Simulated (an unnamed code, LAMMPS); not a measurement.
# Glassy 97GeO2-3Na2O (mol %) (93 atoms): cheaper and dearer calculations compared

One fixed geometry of glassy 97GeO2-3Na2O (mol %) (93 atoms) is solved on a ladder of settings. A setting counts as converged where the r.m.s. difference of forces stays under 1 % of the r.m.s. force.

Main program and level: unnamed code; Kohn-Sham DFT, PBE, PAW (set soft_2), plane waves.

**1. Starting point**

The cell holds 93 atoms: 30 Ge, 2 Na and 61 O. Cell: a = 11.318 Å, b = 11.318 Å, c = 11.318 Å, α = 90.0°, β = 90.0°, γ = 90.0°. 93 atoms (30 Ge, 2 Na, 61 O) placed at random at 3.66 g/cm³, melted at 4000 K for 10 ps at fixed volume with the Morse and Coulomb pair potential with partial charges (Pedone, Malavasi, Menziani, Cormack and Segre, J. Phys. Chem. B 110, 11780 (2006)). Quenched from 4000 K to 300 K at 60 K/ps and fixed volume, held 10 ps at zero pressure.

Limits known from the start: The quench rate of 60 K/ps is orders of magnitude faster than experiment, which tends to freeze in extra defects. The starting topology of bonds comes from the classical model, and needn't be the one that DFT or experiment would give. Sampling is at Γ alone, for a cell whose shortest periodic width is 11 Å.

**2. How the cell was made**

A classical potential supplies the starting structure, since it reaches far longer times than DFT.

This step: classical MD, Morse and Coulomb pair potential with partial charges (Pedone, Malavasi, Menziani, Cormack and Segre, J. Phys. Chem. B 110, 11780 (2006)) (LAMMPS 22 Jul 2025 - Update 4).

in.lmp reads:

```
# melt-quench of Ge30Na2O61
units metal
atom_style charge
boundary p p p
region box block 0 11.3284 0 11.3284 0 11.3284
create_box 3 box
mass 1 72.6300   # Ge
mass 2 22.9898   # Na
mass 3 15.9990   # O
create_atoms 1 random 30 41563 NULL overlap 1.5 maxtry 2000
create_atoms 2 random 2 41570 NULL overlap 1.5 maxtry 2000
create_atoms 3 random 61 41577 NULL overlap 1.5 maxtry 2000
pair_style hybrid/overlay pedone 5.5 coul/long 8.0
pair_coeff * * coul/long
pair_coeff 1 3 pedone 0.158118 2.294230 2.261313 5   # Ge-O
pair_coeff 2 3 pedone 0.023363 1.763867 3.006315 5   # Na-O
pair_coeff 3 3 pedone 0.042395 1.379316 3.618701 22   # O-O
set type 1 charge 2.4
set type 2 charge 0.6
set type 3 charge -1.2
kspace_style pppm 1.0e-4
neigh_modify delay 0 every 1 check yes
thermo_style custom step time temp pe press density
thermo_modify norm yes
timestep 0.002
thermo 100
min_style cg
minimize 1e-4 1e-4 200 2000
reset_timestep 0
velocity all create 4000 41564 mom yes dist gaussian
fix lim all nve/limit 0.05
fix lan all langevin 4000 4000 0.2 41565 zero yes
thermo 500
run 1000 post no
# [... 7 lines left out ...]
fix md all nvt temp 4000 300 0.2
run 30833 post no
unfix md
thermo 1666
fix md all npt temp 300 300 0.2 iso 0 0 2
run 5000 post no
unfix md
write_dump all custom glass.dump id type xs ys zs modify sort id
```

On the command line:

```console
> lmp -in in.lmp -log none -nocite
```

Numbers of over 12 decimals in the logs are rounded to 6 here.

Output:

```text
LAMMPS (22 Jul 2025 - Update 4)
Created orthogonal box = (0 0 0) to (11.3284 11.3284 11.3284)
Created 30 atoms
Created 2 atoms
Created 61 atoms
PPPM initialization ...
  G vector (1/distance) = 0.37875949
  grid = 12 12 12
  estimated relative force accuracy = 7.2875788e-05
   Step          Time           Temp          PotEng         Press         Density
         0   0              0             -3.7867199      406437.69      3.6559849
        87   0.174          0             -15.896057     -8264.8553      3.6559849
Minimization stats:
  Stopping criterion = energy tolerance
  Energy initial, next-to-last, final =
     -3.78671986949997   -15.894828365224  -15.8960568181661
  Force two-norm initial, final = 287.14053 2.3722997
  Iterations, force evaluations = 87 111
   Step          Time           Temp          PotEng         Press         Density
         0   0              4000          -15.896057      26683.427      3.6559849
       500   1              2032.8292     -15.738341      2810.9845      3.6559849
      1000   2              2234.9773     -15.743586      12937.79       3.6559849
   Step          Time           Temp          PotEng         Press         Density
      1000   2              2234.9773     -15.743586      12937.79       3.6559849
      1666   3.332          4226.3552     -15.44017      -16728.391      3.6559849
      2499   4.998          3484.5324     -15.405671      551.51843      3.6559849
      3332   6.664          3779.0478     -15.452857     -20775.412      3.6559849
      4165   8.33           4012.4384     -15.370564      16406.036      3.6559849
      4998   9.996          4048.8104     -15.394414      17567.19       3.6559849
      5831   11.662         3600.1111     -15.411062      55468.122      3.6559849
[... 1 line left out ...]
   Step          Time           Temp          PotEng         Press         Density
[... 12 lines left out ...]
   Step          Time           Temp          PotEng         Press         Density
[... 1 line left out ...]
     38318   76.636         282.05891     -16.09227      -817.79045      3.7231301
     39984   79.968         337.86114     -16.089406      1116.5907      3.7274176
     41650   83.3           313.90571     -16.092474     -8153.7925      3.6980191
     41833   83.666         334.43621     -16.084417     -10956.79       3.6661607
```

**3. Plane-wave single point**

The first run fixes the reference, at a cutoff of 420 eV.

input.yaml reads:

```yaml
crystal:
  lattice:
    - [11.31791, 0.0, 0.0]
    - [0.0, 11.31791, 0.0]
    - [0.0, 0.0, 11.31791]
  atoms:
    - { symbol: Ge, position: [0.51642, 0.77886, 0.09233] }
    - { symbol: Ge, position: [0.79979, 0.56142, 0.64089] }
    - { symbol: Ge, position: [0.10573, 0.76439, 0.18824] }
    - { symbol: Ge, position: [0.73374, 0.85282, 0.68063] }
    - { symbol: Ge, position: [0.00578, 0.34943, 0.18547] }
    - { symbol: Ge, position: [0.35511, 0.39594, 0.91234] }
    - { symbol: Ge, position: [0.67897, 0.53717, 0.18554] }
    - { symbol: Ge, position: [0.07962, 0.754, 0.8263] }
    - { symbol: Ge, position: [0.73052, 0.01627, 0.3435] }
    - { symbol: Ge, position: [0.56748, 0.1606, 0.57437] }
    - { symbol: Ge, position: [0.7534, 0.4912, 0.91013] }
    - { symbol: Ge, position: [0.0763, 0.9961, 0.97971] }
    - { symbol: Ge, position: [0.1498, 0.77554, 0.5462] }
    - { symbol: Ge, position: [0.32872, 0.09585, 0.90126] }
    - { symbol: Ge, position: [0.55282, 0.81326, 0.44269] }
    - { symbol: Ge, position: [0.36898, 0.74716, 0.84729] }
    - { symbol: Ge, position: [0.24388, 0.19923, 0.28759] }
    - { symbol: Ge, position: [0.5263, 0.53833, 0.74518] }
    - { symbol: Ge, position: [0.91901, 0.57428, 0.35765] }
    - { symbol: Ge, position: [0.43274, 0.41624, 0.19999] }
    - { symbol: Ge, position: [0.30798, 0.30172, 0.55544] }
    - { symbol: Ge, position: [0.8339, 0.13223, 0.08995] }
    - { symbol: Ge, position: [0.63027, 0.00053, 0.92714] }
    - { symbol: Ge, position: [0.37086, 0.95942, 0.66449] }
    - { symbol: Ge, position: [0.35808, 0.58614, 0.44641] }
    - { symbol: Ge, position: [0.95091, 0.98515, 0.53187] }
    - { symbol: Ge, position: [0.7883, 0.28958, 0.72248] }
    - { symbol: Ge, position: [0.12589, 0.54494, 0.99848] }
    - { symbol: Ge, position: [0.32492, 0.90937, 0.28309] }
    - { symbol: Ge, position: [0.07206, 0.18861, 0.71684] }
    - { symbol: Na, position: [0.72446, 0.37166, 0.41072] }
    - { symbol: Na, position: [0.10133, 0.50147, 0.72018] }
    - { symbol: O, position: [0.93234, 0.25159, 0.72463] }
    - { symbol: O, position: [0.62471, 0.55412, 0.86144] }
    - { symbol: O, position: [0.66319, 0.87911, 0.35793] }
    - { symbol: O, position: [0.96528, 0.07241, 0.05314] }
    - { symbol: O, position: [0.58728, 0.659, 0.16106] }
    - { symbol: O, position: [0.7773, 0.5656, 0.29414] }
    - { symbol: O, position: [0.64473, 0.11056, 0.43732] }
    - { symbol: O, position: [0.27397, 0.05308, 0.2804] }
    - { symbol: O, position: [0.03742, 0.62748, 0.90109] }
    - { symbol: O, position: [0.58532, 0.41869, 0.2277] }
    - { symbol: O, position: [0.30476, 0.07362, 0.74822] }
    - { symbol: O, position: [0.75331, 0.51328, 0.05569] }
    - { symbol: O, position: [0.44938, 0.24743, 0.54674] }
    - { symbol: O, position: [0.09041, 0.71593, 0.67575] }
    - { symbol: O, position: [0.80709, 0.39608, 0.61391] }
    - { symbol: O, position: [0.40768, 0.86623, 0.77897] }
    - { symbol: O, position: [0.99977, 0.68015, 0.27259] }
    - { symbol: O, position: [0.06734, 0.87553, 0.09657] }
    - { symbol: O, position: [0.63229, 0.54256, 0.63762] }
    - { symbol: O, position: [0.84211, 0.94019, 0.61884] }
    - { symbol: O, position: [0.23496, 0.01489, 0.98557] }
    - { symbol: O, position: [0.74773, 0.07389, 0.20489] }
    - { symbol: O, position: [0.33127, 0.24622, 0.91702] }
    - { symbol: O, position: [0.03376, 0.07913, 0.61142] }
    - { symbol: O, position: [0.23733, 0.23743, 0.44009] }
    - { symbol: O, position: [0.04264, 0.86491, 0.49838] }
    - { symbol: O, position: [0.23289, 0.665, 0.48076] }
    - { symbol: O, position: [0.41399, 0.4388, 0.04984] }
    - { symbol: O, position: [0.17557, 0.65269, 0.1065] }
    - { symbol: O, position: [0.2314, 0.48598, 0.90592] }
    - { symbol: O, position: [0.45099, 0.41799, 0.79907] }
    - { symbol: O, position: [0.60618, 0.88886, 0.0303] }
    - { symbol: O, position: [0.67125, 0.20746, 0.67157] }
    - { symbol: O, position: [0.06105, 0.43674, 0.07589] }
    - { symbol: O, position: [0.44335, 0.72727, 0.97526] }
    - { symbol: O, position: [0.88043, 0.26817, 0.14592] }
    - { symbol: O, position: [0.09167, 0.13002, 0.8587] }
    - { symbol: O, position: [0.75274, 0.34717, 0.86563] }
    - { symbol: O, position: [0.48587, 0.67291, 0.43934] }
    - { symbol: O, position: [0.49758, 0.03497, 0.6091] }
    - { symbol: O, position: [0.79182, 0.71519, 0.68057] }
    - { symbol: O, position: [0.40619, 0.63414, 0.746] }
    - { symbol: O, position: [0.18985, 0.28776, 0.67398] }
    - { symbol: O, position: [0.48565, 0.06432, 0.91306] }
    - { symbol: O, position: [0.03659, 0.88543, 0.86872] }
    - { symbol: O, position: [0.2256, 0.74956, 0.86745] }
    [... 9 atom lines left out ...]
    - { symbol: O, position: [0.20955, 0.81233, 0.28557] }
    - { symbol: O, position: [0.68498, 0.92088, 0.80496] }
    - { symbol: O, position: [0.73178, 0.10268, 0.96873] }
    - { symbol: O, position: [0.97614, 0.44029, 0.30504] }
    - { symbol: O, position: [0.89161, 0.58468, 0.50374] }
    - { symbol: O, position: [0.26017, 0.88004, 0.5996] }
kpoints:
  mp_grid: { grid: [1, 1, 1] }
hamiltonian:
  xc: pbe
scf:
  occupations: { method: fixed }
output:
  forces: true
  stress: true
  populations: true
  dos:
    method: { smearing: { sigma: 0.1 } }
    de: 0.1
    projected: { site_lists: { Ge: [Ge], Na: [Na], O: [O] } }
  eigenvalues: true
  write_density: true
  write_potential: true
  volumetric_format: npy
  elf: true
```

On the command line:

```console
> dft run input.yaml --threads 8 --pin off --max-ram 15872MiB --backend cpu --events-out ev --progress --plain --runs-dir out
```

Output:

```text
Engine: dft, aarch64-unknown-linux-gnu
Pseudopotentials: kind: paw
Pseudopotential: Ge, paw, valence charge 14, recommended cutoff 420 eV (normal), Ge.paw
Pseudopotential: Na, paw, valence charge 9, recommended cutoff 420 eV (normal), Na.paw
Pseudopotential: O, paw, valence charge 6, recommended cutoff 420 eV (normal), O.paw
[... 5 lines on functional and potentials left out ...]
Crystal: 93 atoms, lattice volume = 1449.769 Å³
Basis set: ecut = 420 eV, 28353 PW (Γ), exchange–correlation on 160×160×160 points (8 copies of the dense FFT grid, shifted against one another)
Bands: 495, of which v1, the nominal top of the filled ones, is band 402 counted from 1 (401 counted from 0)
Symmetry: 1 space group operations
Space group: P1 (ITA 1), of the structure as read, at distance tolerance 1.1e-4 Å
k-points: 1
[... 7 lines on functional and potentials left out ...]
Initial density: superposition of atomic densities (neutral atoms: chi_scale 0, normalization atom), corrected by the library's trained network
Initial wavefunctions: pseudopotential atomic-orbital guess
Functional: x = pbe(κ = 0.804, μ = 0.219515), c = pbe(β = 0.066725)
SCF iter   1: F=—  HF=-166412.751154 eV  |F-HF|=—  |Δ(HF+E_count)|=         —  Δρ=3.07e-3  dr2=1.38e-1  ethr=1.77e-3  ⟨swp⟩=5.0  Hψ=1775  notcnv=0  defer=91
preconditioner: auto → Resta (q_TF=auto, 2.473 Å⁻¹)  ε∞=2.7  [insulator: Δε(μ)=1.336 eV  Ē_g=21.028 eV  n_scr=364 (ndim 8)  ℏωp=27.6 eV  f_vac=0.270  ε∞_Penn≈2.7]
SCF iter   2: F=—  HF=-166412.738913 eV  |F-HF|=—  |Δ(HF+E_count)|=   1.22e-2  Δρ=1.63e-3  dr2=2.53e-2  ethr=1.72e-5  ⟨swp⟩=2.0  Hψ=759  notcnv=0  defer=91
SCF iter   3: F=—  HF=-166412.739244 eV  |F-HF|=—  |Δ(HF+E_count)|=   3.31e-4  Δρ=6.54e-4  dr2=7.08e-3  ethr=3.15e-6  ⟨swp⟩=2.0  Hψ=602  notcnv=0  defer=91
SCF iter   4: F=—  HF=-166412.739695 eV  |F-HF|=—  |Δ(HF+E_count)|=   4.51e-4  Δρ=2.09e-4  dr2=6.67e-4  ethr=8.80e-7  ⟨swp⟩=2.0  Hψ=597  notcnv=0  defer=91
SCF iter   5: F=—  HF=-166412.739748 eV  |F-HF|=—  |Δ(HF+E_count)|=   5.25e-5  Δρ=1.23e-4  dr2=2.10e-4  ethr=8.30e-8  ⟨swp⟩=2.0  Hψ=728  notcnv=0  defer=91
SCF iter   6: F=—  HF=-166412.739749 eV  |F-HF|=—  |Δ(HF+E_count)|=   1.16e-6  Δρ=3.38e-5  dr2=1.64e-5  ethr=2.61e-8  ⟨swp⟩=2.0  Hψ=599  notcnv=0  defer=87
SCF iter   7: F=—  HF=-166412.737351 eV  |F-HF|=—  |Δ(HF+E_count)|=   2.40e-3  Δρ=1.83e-5  dr2=4.33e-6  ethr=2.04e-9  ⟨swp⟩=2.0  Hψ=896  notcnv=0  defer=87
SCF iter   8: F=—  HF=-166412.737353 eV  |F-HF|=—  |Δ(HF+E_count)|=   1.48e-6  Δρ=5.05e-6  dr2=3.77e-7  ethr=5.38e-10  ⟨swp⟩=2.0  Hψ=610  notcnv=0  defer=87
SCF iter   9: F=-166412.737353 eV  HF=-166412.737353 eV  |F-HF|=2.21e-8  |Δ(HF+E_count)|=   2.00e-7  Δρ=2.39e-6  dr2=8.18e-8  ethr=1.24e-11  ⟨swp⟩=15.0  Hψ=3815  notcnv=0
SCF 1 converged in 9 iterations: F = -166412.737353 eV  dr2 = 8.18e-8
  greatest PAW one-centre occupation: 0.999 electrons in one spin orbital (limit 2), on the Na atom at site 31 (counted from 0), in its partial waves of l = 0
WARN: The input density's exchange-correlation potential varies sharply where the density is thin. Do not read a vacuum level from v_tot or v_xc, or from such a field of the output density. On a cell that repeats whose density bears no net charge and no dipole along the vacuum's axis use v_es (v_loc + v_h of the components); [...]
SCF converged after 9 iterations
Free energy (F): -166412.737353 eV
Harris-Foulkes:  -166412.737353 eV  (|F-HF|=2.21e-8)
Internal energy: -166412.737353 eV  (E = F + TS)
E sigma→0 (E₀):  -166412.737353 eV
Fermi energy:    3.691503 eV
--- Per-component energies (eV) ---
  E_band       = -8445.899024
  E_kinetic    = 14314.699530
  E_local      = -127955.336053  (includes V_loc(G=0)·N_el)
  E_nonlocal   = 15976.736568
  E_hartree    = 54477.719839
  E_xc         = -6781.182384
  E_vxc        = -7706.137213  (∫ρ·V_xc dr)
  E_paw        = -71014.275738  (= ΣΔE_a)
  E_vpaw       = -12031.448813  (= ΣTr[D̂ρ^β])
  E_aug_tail   = 0.162556  (compensation charges beyond the density's cutoff)
  E_ewald      = -45431.261671
  E_smearing   = -0.000000  (= −TS)
  E_closure    = -0.000000  (closes the sum)
  Σ components = -166412.737353   (vs F -166412.737353, Δ=0.00e0)
--- Forces (eV/Å), atoms counted from 1 ---
  atom   1  Ge     1.55518593     0.93139453     0.08757242
  atom   2  Ge    -2.37292449    -0.51757109     0.65400759
  atom   3  Ge    -0.97785241    -1.57265997    -0.82688539
  atom   4  Ge    -0.10394897    -0.10436228    -1.30138580
  atom   5  Ge     0.31859028    -0.52260593     0.48497085
  atom   6  Ge     0.66350619    -1.00464179     1.64594088
  atom   7  Ge    -1.76336013     0.95945536    -1.27225823
  atom   8  Ge     1.56939428    -1.00506424    -0.67904576
  atom   9  Ge    -0.13769165     0.64408960     2.38708700
  atom  10  Ge     1.45403891    -1.70300061    -2.30642368
  atom  11  Ge    -0.99510092     0.55252169    -3.17872553
  atom  12  Ge     0.74130770    -0.85668678    -1.59983370
  atom  13  Ge     2.70919861     1.45402765     1.74253333
  atom  14  Ge     1.93083320     0.00398306    -1.98908873
[...]
atom  92  O      0.17851601     0.23929204     1.68219021
  atom  93  O     -0.90438334    -0.48665910    -1.27001169
  max |Σ_I F_I| component: 8.76e-5 eV/Å
--- Stress (GPa, compression-positive) ---
        4.800122      -1.251582       1.422199
       -1.251582       6.126345      -1.060145
        1.422200      -1.060145       4.586976
  P = ⅓ Tr σ = 5.1711 GPa (51.711 kbar)
--- Band table (eV) ---
  k-point 0: bands = ["-47.6560", "-47.3629", "-21.5615", "-21.5269", [... 479 levels ...], "12.8213", "12.8300", "12.8691", "12.8949", "12.9518", "12.9959", "13.0293", "13.0544", "13.0891", "13.1794", "13.2061", "13.2710"]
--- Löwdin populations: 93 sites ---
  site symbol       q [e]
     0     Ge     12.3327
     1     Ge     12.4496
     2     Ge     12.3795
[...]
92      O      6.7675
  spilling = 0.005066 (of n_electrons = 804.000000)
```

The job ended after 14 s (8 threads of Arm Neoverse V2, shared host; peak memory 2.2 GiB).

The program notes that the exchange-correlation potential is rough where the density is thin.

Numbers from this run:

```yaml
free_energy: -166412.7374 eV
free_energy_per_atom: -1789.3843 eV/atom
scf_cycles: 9
pressure: 5.171 GPa
r_m_s_force_component: 1.235 eV/Å
longest_force: 4.779 eV/Å
fermi_energy: 3.692 eV
spacing_of_highest_filled_and_lowest_empty_level: 1.206 eV
spilling_of_the_projection: 0.005066
```

The r.m.s. force component of 1.2 eV/Å and the pressure of 5.2 GPa set the scale for the differences below.

(Part 1 of 3 ends here.)

[Logs are printed without paths, hosts, clocks, repeated set-up lines and the standing remarks that a program may print on its own settings, such as how far it seeks lower states.]

[Hosts, paths, dates, database ids (printed as entryN), source tags and the programs' standing remarks are cut or masked in the printed files.]
